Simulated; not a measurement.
# Al_i (6-fold void) in SrAl2S4 (Cccm), charge +1

Wanted: the geometry of Al_i (6-fold void) at charge +1 in SrAl2S4 (Cccm), and the states that it brings. We take a cell of 56 host atoms with 1 Al put in.

Main program and level: unnamed code; plane-wave PAW DFT, PBEsol; relaxation and single points of a defect supercell at fixed charge in a uniform background.

## (1) The starting structure

The cell holds 57 atoms: 8 Sr, 17 Al and 32 S. Cell: a = 14.695 Å, b = 11.978 Å, c = 11.937 Å, α = 75.8°, β = 52.2°, γ = 52.0°. It derives from SrAl2S4 (space group Cccm). Nearest the centre at fractional (0.356, 0.370, 0.130): Al57 at 0.00 Å, S49 at 2.93 Å, S33 at 2.94 Å, Sr5 at 2.97 Å, Sr8 at 2.97 Å, S37 at 3.02 Å, S54 at 3.07 Å, S51 at 3.18 Å. The cell carries charge +1.

The host's dielectric constants go in as inputs: (5.15, 4.65, 4.64) for the electrons alone, (9.32, 8.46, 7.92) with the ions, from a response run on this crystal (DFPT, PBEsol) at that run's own cell.

The cell's shortest repeat is 11.8 Å.

## (2) Relaxation, PBEsol

Each atom starts 0.05 Å or so off its site in a random direction. Forces are taken at one point at (¼, ¼, ¼). The cell holds 1 electron fewer than the neutral one, with a uniform background that keeps it neutral on the whole.

qp1.relax/input.yaml reads:

```yaml
crystal:
  lattice:
    - [0.0, 10.36681709, 10.41477452]
    - [5.91708563, 0.0, 10.41477452]
    - [5.91708563, 10.36681709, 0.0]
  atoms:
    - { symbol: Sr, position: [0.375, 0.875, 0.125] }
    - { symbol: Sr, position: [0.375, 0.875, 0.625] }
    - { symbol: Sr, position: [0.875, 0.375, 0.125] }
    - { symbol: Sr, position: [0.875, 0.375, 0.625] }
    - { symbol: Sr, position: [0.125, 0.625, 0.375] }
    - { symbol: Sr, position: [0.125, 0.625, 0.875] }
    - { symbol: Sr, position: [0.625, 0.125, 0.375] }
    - { symbol: Sr, position: [0.625, 0.125, 0.875] }
    - { symbol: Al, position: [0.11860939, 0.88139061, 0.11981368] }
    - { symbol: Al, position: [0.11860939, 0.88139061, 0.61981368] }
    - { symbol: Al, position: [0.61860939, 0.38139061, 0.11981368] }
    - { symbol: Al, position: [0.61860939, 0.38139061, 0.61981368] }
    - { symbol: Al, position: [0.38139061, 0.61860939, 0.38018632] }
    - { symbol: Al, position: [0.38139061, 0.61860939, 0.88018632] }
    - { symbol: Al, position: [0.88139061, 0.11860939, 0.38018632] }
    - { symbol: Al, position: [0.88139061, 0.11860939, 0.88018632] }
    - { symbol: Al, position: [0.36981368, 0.13018632, 0.36860939] }
    - { symbol: Al, position: [0.36981368, 0.13018632, 0.86860939] }
    - { symbol: Al, position: [0.86981368, 0.63018632, 0.36860939] }
    - { symbol: Al, position: [0.86981368, 0.63018632, 0.86860939] }
    - { symbol: Al, position: [0.13018632, 0.36981368, 0.13139061] }
    - { symbol: Al, position: [0.13018632, 0.36981368, 0.63139061] }
    - { symbol: Al, position: [0.63018632, 0.86981368, 0.13139061] }
    - { symbol: Al, position: [0.63018632, 0.86981368, 0.63139061] }
    - { symbol: S, position: [0.32363615, 0.67636385, 0.09106717] }
    - { symbol: S, position: [0.32363615, 0.67636385, 0.59106717] }
    - { symbol: S, position: [0.82363615, 0.17636385, 0.09106717] }
    - { symbol: S, position: [0.82363615, 0.17636385, 0.59106717] }
    - { symbol: S, position: [0.17636385, 0.82363615, 0.40893283] }
    - { symbol: S, position: [0.17636385, 0.82363615, 0.90893283] }
    - { symbol: S, position: [0.67636385, 0.32363615, 0.40893283] }
    - { symbol: S, position: [0.67636385, 0.32363615, 0.90893283] }
    - { symbol: S, position: [0.34106717, 0.15893283, 0.07363615] }
    - { symbol: S, position: [0.34106717, 0.15893283, 0.57363615] }
    - { symbol: S, position: [0.84106717, 0.65893283, 0.07363615] }
    - { symbol: S, position: [0.84106717, 0.65893283, 0.57363615] }
    - { symbol: S, position: [0.15893283, 0.34106717, 0.42636385] }
    - { symbol: S, position: [0.15893283, 0.34106717, 0.92636385] }
    - { symbol: S, position: [0.65893283, 0.84106717, 0.42636385] }
    - { symbol: S, position: [0.65893283, 0.84106717, 0.92636385] }
    - { symbol: S, position: [0.41743096, 0.91743096, 0.33256904] }
    - { symbol: S, position: [0.41743096, 0.91743096, 0.83256904] }
    - { symbol: S, position: [0.91743096, 0.41743096, 0.33256904] }
    - { symbol: S, position: [0.91743096, 0.41743096, 0.83256904] }
    - { symbol: S, position: [0.08256904, 0.08256904, 0.16743096] }
    - { symbol: S, position: [0.08256904, 0.08256904, 0.66743096] }
    - { symbol: S, position: [0.58256904, 0.58256904, 0.16743096] }
    - { symbol: S, position: [0.58256904, 0.58256904, 0.66743096] }
    - { symbol: S, position: [0.08256904, 0.58256904, 0.16743096] }
    - { symbol: S, position: [0.08256904, 0.58256904, 0.66743096] }
    - { symbol: S, position: [0.58256904, 0.08256904, 0.16743096] }
    - { symbol: S, position: [0.58256904, 0.08256904, 0.66743096] }
    - { symbol: S, position: [0.41743096, 0.41743096, 0.33256904] }
    - { symbol: S, position: [0.41743096, 0.41743096, 0.83256904] }
    - { symbol: S, position: [0.91743096, 0.91743096, 0.33256904] }
    - { symbol: S, position: [0.91743096, 0.91743096, 0.83256904] }
  supercell: [1, 1, 1]
  defects:
    - { interstitial: { symbol: Al, position: [0.356364, 0.370336, 0.129664] } }
total_charge: 1
basis:
  ecutwfc: 420
  xc_grid: 2
hamiltonian:
  xc: pbesol
kpoints:
  mp_grid: { grid: [1, 1, 1], shift: [0.25, 0.25, 0.25] }
scf:
  occupations: { method: fixed }
  max_iter: 60
output:
  forces: true
  charged_corrections: { epsilon: [5.15, 4.65, 4.64], static_epsilon: [9.32, 8.46, 7.92] }
relax:
  f_tol: 0.02
  max_steps: 80
  random_displacement: { amplitude: 0.05, seed: 1317 }
checkpoint:
  write: "../qp1.relax.run"
  compress: false
  write_wavefunctions: true
  write_every: 100000
```

Launch:

```console
$ dft run input.yaml --threads 4 --pin off --max-ram 7536MiB --backend cpu --events-out ev --progress --plain --runs-dir out
```

Numbers of over 12 decimals in the logs are rounded to 6 here.

Output:

```text
[... repeated set-up lines and file paths are left out, and long positions are rounded to six places ...]
Engine: dft, aarch64-unknown-linux-gnu
Pseudopotentials: kind: paw
Pseudopotential: Sr, paw, valence charge 10, recommended cutoff 420 eV (normal), Sr.paw
Pseudopotential: Al, paw, valence charge 3, recommended cutoff 420 eV (normal), Al.paw
Pseudopotential: S, paw, valence charge 6, recommended cutoff 420 eV (normal), S.paw
Functional definition: PBEsol
  exchange = pbesol_x
  correlation = pbesol_c
Crystal: 57 atoms, lattice volume = 1277.713 Å³
Basis set: ecut = 420 eV, 24919 PW (Γ), exchange–correlation on 200×162×160 points (8 copies of the dense FFT grid, shifted against one another)
Bands: 218, of which v1, the nominal top of the filled ones, is band 161 counted from 1 (160 counted from 0)
Symmetry: 1 space group operations
k-points: 1
Non-local potential: Sr, projectors of the file, l = 0: 3, l = 1: 2, l = 2: 2
Non-local potential: Al, projectors of the file, l = 0: 2, l = 1: 2, l = 2: 1
Non-local potential: S, projectors of the file, l = 0: 2, l = 1: 2, l = 2: 2
PAW form: soft (Blöchl's): semilocal exchange-correlation on the pseudo side does not see the compensation charge
PAW frozen core: Sr, regenerated for the run's functional, and the local potential with it (the file was generated under x = pbe(κ = 0.804, μ = 0.219515), c = pbe(β = 0.066725))
PAW frozen core: Al, regenerated for the run's functional, and the local potential with it (the file was generated under x = pbe(κ = 0.804, μ = 0.219515), c = pbe(β = 0.066725))
PAW frozen core: S, regenerated for the run's functional, and the local potential with it (the file was generated under x = pbe(κ = 0.804, μ = 0.219515), c = pbe(β = 0.066725))
PAW one-centre angular grid: Sr, 110 points (default); XC on 64 Gauss nodes
PAW one-centre angular grid: Al, 110 points (default); XC on 64 Gauss nodes
PAW one-centre angular grid: S, 110 points (default); XC on 64 Gauss nodes
Initial density: superposition of atomic densities (neutral atoms scaled as one to the charged cell's electrons: chi_scale 0, normalization atom), corrected by the library's trained network
Initial wavefunctions: pseudopotential atomic-orbital guess
Functional: x = pbesol(κ = 0.804, μ = 0.123457), c = pbesol(β = 0.046)
SCF iter   1: F=—  HF=-65258.320348 eV  |F-HF|=—  |Δ(HF+E_count)|=         —  Δρ=3.68e-3  dr2=4.24e-1  ethr=1.77e-3  ⟨swp⟩=6.0  Hψ=761  notcnv=0  defer=55
preconditioner: auto → Resta (q_TF=auto, 2.168 Å⁻¹)  ε∞=3.5  [insulator: Δε(μ)=2.508 eV  Ē_g=11.469 eV  n_scr=192 (ndim 8)  ℏωp=18.2 eV  f_vac=0.031  ε∞_Penn≈3.5]
SCF iter   2: F=—  HF=-65258.225402 eV  |F-HF|=—  |Δ(HF+E_count)|=   9.49e-2  Δρ=1.72e-3  dr2=8.05e-2  ethr=1.32e-4  ⟨swp⟩=3.0  Hψ=307  notcnv=0  defer=55
SCF iter   3: F=—  HF=-65258.205476 eV  |F-HF|=—  |Δ(HF+E_count)|=   1.99e-2  Δρ=4.78e-4  dr2=4.13e-3  ethr=2.50e-5  ⟨swp⟩=4.0  Hψ=327  notcnv=0  defer=55
SCF iter   4: F=—  HF=-65258.206163 eV  |F-HF|=—  |Δ(HF+E_count)|=   6.87e-4  Δρ=1.13e-4  dr2=3.65e-4  ethr=1.28e-6  ⟨swp⟩=3.0  Hψ=382  notcnv=0  defer=55
SCF iter   5: F=—  HF=-65258.206163 eV  |F-HF|=—  |Δ(HF+E_count)|=   5.09e-7  Δρ=3.55e-5  dr2=3.06e-5  ethr=1.13e-7  ⟨swp⟩=2.0  Hψ=249  notcnv=0  defer=55
SCF iter   6: F=-65258.206177 eV  HF=-65258.206172 eV  |F-HF|=4.48e-6  |Δ(HF+E_count)|=   9.30e-6  Δρ=1.16e-5  dr2=3.72e-6  ethr=3.11e-9  ⟨swp⟩=5.0  Hψ=698  notcnv=0
SCF 1 converged in 6 iterations: F = -65258.206177 eV  dr2 = 3.72e-6
  greatest PAW one-centre occupation: 0.986 electrons in one spin orbital (limit 2), on the Sr atom at site 3 (counted from 0), in its partial waves of l = 0
relax step   1: F+E_penalty+E_count = -65258.20617657 eV  Δ(F+E_penalty+E_count) = +0.000e0 eV  max|allowed force component| = 1.407e0 eV/Å  Δτ_max = 0.0000 Å  (6 SCF iters, dr2 threshold 1.00e-5 eV, accepted)
[... the SCF cycles and remarks between the steps are left out from here to the last step ...]
relax step   2: F+E_penalty+E_count = -65259.05618210 eV  Δ(F+E_penalty+E_count) = -8.500e-1 eV  max|allowed force component| = 6.590e-1 eV/Å  Δτ_max = 0.1950 Å  (5 SCF iters, dr2 threshold 1.00e-4 eV, accepted)
relax step   3: F+E_penalty+E_count = -65259.24247083 eV  Δ(F+E_penalty+E_count) = -1.863e-1 eV  max|allowed force component| = 1.086e-1 eV/Å  Δτ_max = 0.2000 Å  (5 SCF iters, dr2 threshold 2.71e-5 eV, accepted)
relax step   4: F+E_penalty+E_count = -65259.14521969 eV  Δ(F+E_penalty+E_count) = +9.725e-2 eV  max|allowed force component| = 3.389e-1 eV/Å  Δτ_max = 0.1582 Å  (7 SCF iters, dr2 threshold 7.37e-7 eV, rejected (line search))
relax step   5: F+E_penalty+E_count = -65259.25853506 eV  Δ(F+E_penalty+E_count) = -1.606e-2 eV  max|allowed force component| = 2.892e-2 eV/Å  Δτ_max = 0.0402 Å  (8 SCF iters, accepted)
SCF iter   1: F=—  HF=-65259.260437 eV  |F-HF|=—  |Δ(HF+E_count)|=         —  Δρ=4.98e-4  dr2=5.39e-3  ethr=3.60e-5  ⟨swp⟩=6.0  Hψ=524  notcnv=0  defer=55
SCF iter   2: F=—  HF=-65259.259262 eV  |F-HF|=—  |Δ(HF+E_count)|=   1.18e-3  Δρ=2.52e-4  dr2=9.76e-4  ethr=1.67e-6  ⟨swp⟩=2.0  Hψ=369  notcnv=0  defer=55
SCF iter   3: F=—  HF=-65259.259056 eV  |F-HF|=—  |Δ(HF+E_count)|=   2.05e-4  Δρ=6.18e-5  dr2=5.50e-5  ethr=3.03e-7  ⟨swp⟩=2.0  Hψ=318  notcnv=0  defer=54
SCF iter   4: F=—  HF=-65259.260075 eV  |F-HF|=—  |Δ(HF+E_count)|=   1.02e-3  Δρ=1.24e-5  dr2=3.68e-6  ethr=1.71e-8  ⟨swp⟩=2.0  Hψ=239  notcnv=0  defer=53
SCF iter   5: F=—  HF=-65259.260075 eV  |F-HF|=—  |Δ(HF+E_count)|=   2.16e-7  Δρ=4.22e-6  dr2=3.34e-7  ethr=1.14e-9  ⟨swp⟩=2.0  Hψ=249  notcnv=0  defer=53
SCF iter   6: F=-65259.260075 eV  HF=-65259.260075 eV  |F-HF|=3.21e-9  |Δ(HF+E_count)|=   1.38e-7  Δρ=1.30e-6  dr2=4.04e-8  ethr=3.11e-11  ⟨swp⟩=5.0  Hψ=699  notcnv=0
SCF 6 converged in 6 iterations: F = -65259.260075 eV  dr2 = 4.04e-8
relax step   6: F+E_penalty+E_count = -65259.26007498 eV  Δ(F+E_penalty+E_count) = -1.540e-3 eV  max|allowed force component| = 1.495e-2 eV/Å  Δτ_max = 0.0440 Å  (6 SCF iters, accepted)
NSCF: frozen V_eff on 1 k-points
the band table was solved once a step of the walk had ended and its energy, with any forces and stress, was formed, with the checks that follow a solve (1203 applications of the Hamiltonian). They found nothing against the state; [...]
SCF converged after 6 iterations
Free energy (F): -65259.260075 eV
Harris-Foulkes:  -65259.260075 eV  (|F-HF|=3.21e-9)
Internal energy: -65259.260075 eV  (E = F + TS)
E sigma→0 (E₀):  -65259.260075 eV
Fermi energy:    5.481809 eV
--- Per-component energies (eV) ---
  E_band       = -931.170779
  E_kinetic    = 5791.426169
  E_local      = -10115.137663  (includes V_loc(G=0)·N_el)
  E_nonlocal   = 2712.819551
  E_hartree    = 2917.280466
  E_xc         = -5131.196834
  E_vxc        = -4599.678082  (∫ρ·V_xc dr)
  E_paw        = -47581.283304  (= ΣΔE_a)
  E_vpaw       = -555.161971  (= ΣTr[D̂ρ^β])
  E_aug_tail   = -0.000002  (compensation charges beyond the density's cutoff)
  E_ewald      = -13856.550979
  E_core_change = 3.382520  (= ΣΔE_core)
  E_smearing   = -0.000000  (= −TS)
  E_closure    = -0.000000  (closes the sum)
  E_deformation_potential = 12.483213  (in the stress; not in F)
  Σ components = -65259.260075   (vs F -65259.260075, Δ=0.00e0)
--- Forces (eV/Å), atoms counted from 1 ---
  atom   1  Sr    -0.00172340    -0.00128836     0.00015694
  atom   2  Sr     0.00169659    -0.00235406     0.00100143
  [... 2 atoms left out ...]
  atom   5  Sr     0.00249917     0.01008219    -0.00234533
  [... 2 atoms left out ...]
  atom   8  Sr     0.00871381     0.01438300    -0.00198076
  [... 12 atoms left out ...]
  atom  21  Al    -0.00560553    -0.00321758    -0.00622990
  [... 11 atoms left out ...]
  atom  33  S      0.00125847     0.00265547     0.00030022
  [... 3 atoms left out ...]
  atom  37  S      0.00674572     0.00075351     0.00350327
  [... 11 atoms left out ...]
  atom  49  S     -0.00203410     0.00369339     0.00663038
  [... 1 atom left out ...]
  atom  51  S      0.01340412    -0.00178807     0.00407127
  [... 1 atom left out ...]
  atom  53  S     -0.01187498    -0.00025096    -0.00223085
  atom  54  S      0.00043190    -0.00742567    -0.00902995
  [... 2 atoms left out ...]
  atom  57  Al    -0.00218547     0.00079295     0.00981027
  max |Σ_I F_I| component: 2.06e-5 eV/Å
--- Charged-cell corrections in eV (Makov–Payne, q = +1.000 e, ε = [9.320, 8.460, 7.920]) ---
  F (periodic)     = -65259.260075  (uncorrected; the corrections below are reported, never added to it)
  E_corr1          = +0.223219  (monopole, q²α_M/2ε̄L, of the cell on which ε is isotropic)
  F Makov-Payne    = -65259.036856  (F + E_corr1; no measured alignment; for a localised charge, not one spread in a band: unchecked)
  no potential alignment in this run, which stands beside a crystal: run the host's input off dft write-host-input, and read the two finished runs by dft place-levels (neither reads a slab, a wire or a sheet, whose cell leaves a vacuum)
--- Band table (eV) ---
  k-point 0: bands = ["-28.8975", "-28.8909", "-28.8567", "-28.8462", [... 210 left out ...] "10.8358", "10.8738", "10.8864", "10.9375"]
--- Relaxed structure (6 steps of the walk, 5 accepted, 0 SCFs on fresh bases) ---
  F+E_penalty+E_count = -65259.26007498 eV   max|allowed force component| = 1.495e-2 eV/Å
  atoms:
    - { symbol: Sr, position: [0.376458, 0.872870, 0.124553] }
    - { symbol: Sr, position: [0.377443, 0.874214, 0.623874] }
    [... 2 atoms left out ...]
    - { symbol: Sr, position: [0.109656, 0.644829, 0.394702] }
    [... 2 atoms left out ...]
    - { symbol: Sr, position: [0.651763, 0.102019, 0.853738] }
    [... 12 atoms left out ...]
    - { symbol: Al, position: [0.122118, 0.368085, 0.131124] }
    [... 11 atoms left out ...]
    - { symbol: S, position: [0.340466, 0.166495, 0.072572] }
    [... 3 atoms left out ...]
    - { symbol: S, position: [0.162972, 0.342278, 0.420687] }
    [... 11 atoms left out ...]
    - { symbol: S, position: [0.087521, 0.574701, 0.166826] }
    [... 1 atom left out ...]
    - { symbol: S, position: [0.582650, 0.082580, 0.163752] }
    [... 1 atom left out ...]
    - { symbol: S, position: [0.414663, 0.420275, 0.333662] }
    - { symbol: S, position: [0.419005, 0.416175, 0.836404] }
    [... 2 atoms left out ...]
    - { symbol: Al, position: [0.345885, 0.376246, 0.121374] }
```

It took 69 s on 4 threads of Arm Neoverse V1, shared host; peak memory 1.9 GiB; 4.4 min of CPU time.

Relaxation path:

| step | energy less that of the first step (eV) | largest force component (eV/Å) |
| --- | --- | --- |
| 1 | 0.0000 | 1.4069 |
| 2 | -0.8500 | 0.6590 |
| 3 | -1.0363 | 0.1086 |
| 4 | -0.9390 | 0.3389 |
| 5 | -1.0524 | 0.0289 |
| 6 | -1.0539 | 0.0149 |

Relaxation step 4 was tried and not accepted.

The atoms that moved most (Å, from the sites as typed, ahead of the random displacement, the mean shift of all atoms taken out):

| atom | dx | dy | dz | length |
| --- | --- | --- | --- | --- |
| Sr8 | -0.255 | 0.053 | 0.034 | 0.262 |
| Sr5 | 0.241 | 0.041 | 0.041 | 0.248 |
| Al57 | -0.007 | -0.198 | -0.053 | 0.205 |
| Al21 | -0.005 | -0.090 | -0.108 | 0.140 |
| S33 | 0.046 | -0.021 | 0.067 | 0.084 |
| S49 | -0.043 | 0.041 | -0.036 | 0.070 |
| S56 | -0.017 | 0.059 | 0.020 | 0.064 |
| S29 | 0.031 | 0.024 | 0.048 | 0.062 |

The largest force component ends at 0.0149 eV/Å, within the tolerance of 0.02 eV/Å. The energy fell by 1.05 eV, counted from the randomly displaced start.

Neighbours of Al57 at the end:

| atom | distance (Å) |
| --- | --- |
| S49 | 2.710 |
| S33 | 2.771 |
| S54 | 2.883 |
| S37 | 3.004 |
| Sr5 | 3.247 |
| Sr8 | 3.247 |
| Al21 | 3.280 |
| S25 | 3.304 |
| S51 | 3.307 |

(Part 1 of 2 ends here.)

[Logs are printed without paths, hosts, clocks, repeated set-up lines and the standing remarks that a program may print on its own settings, such as how far it seeks lower states.]

[Hosts, paths, dates, database ids (printed as entryN), source tags and the programs' standing remarks are cut or masked in the printed files.]

[A defect's name tells the site on which it was built; relaxed atoms can leave that site.]

[For some hosts the program warned that the k-mesh of the response run may be too coarse for force constants and the static dielectric constant; such warnings are not shown here.]
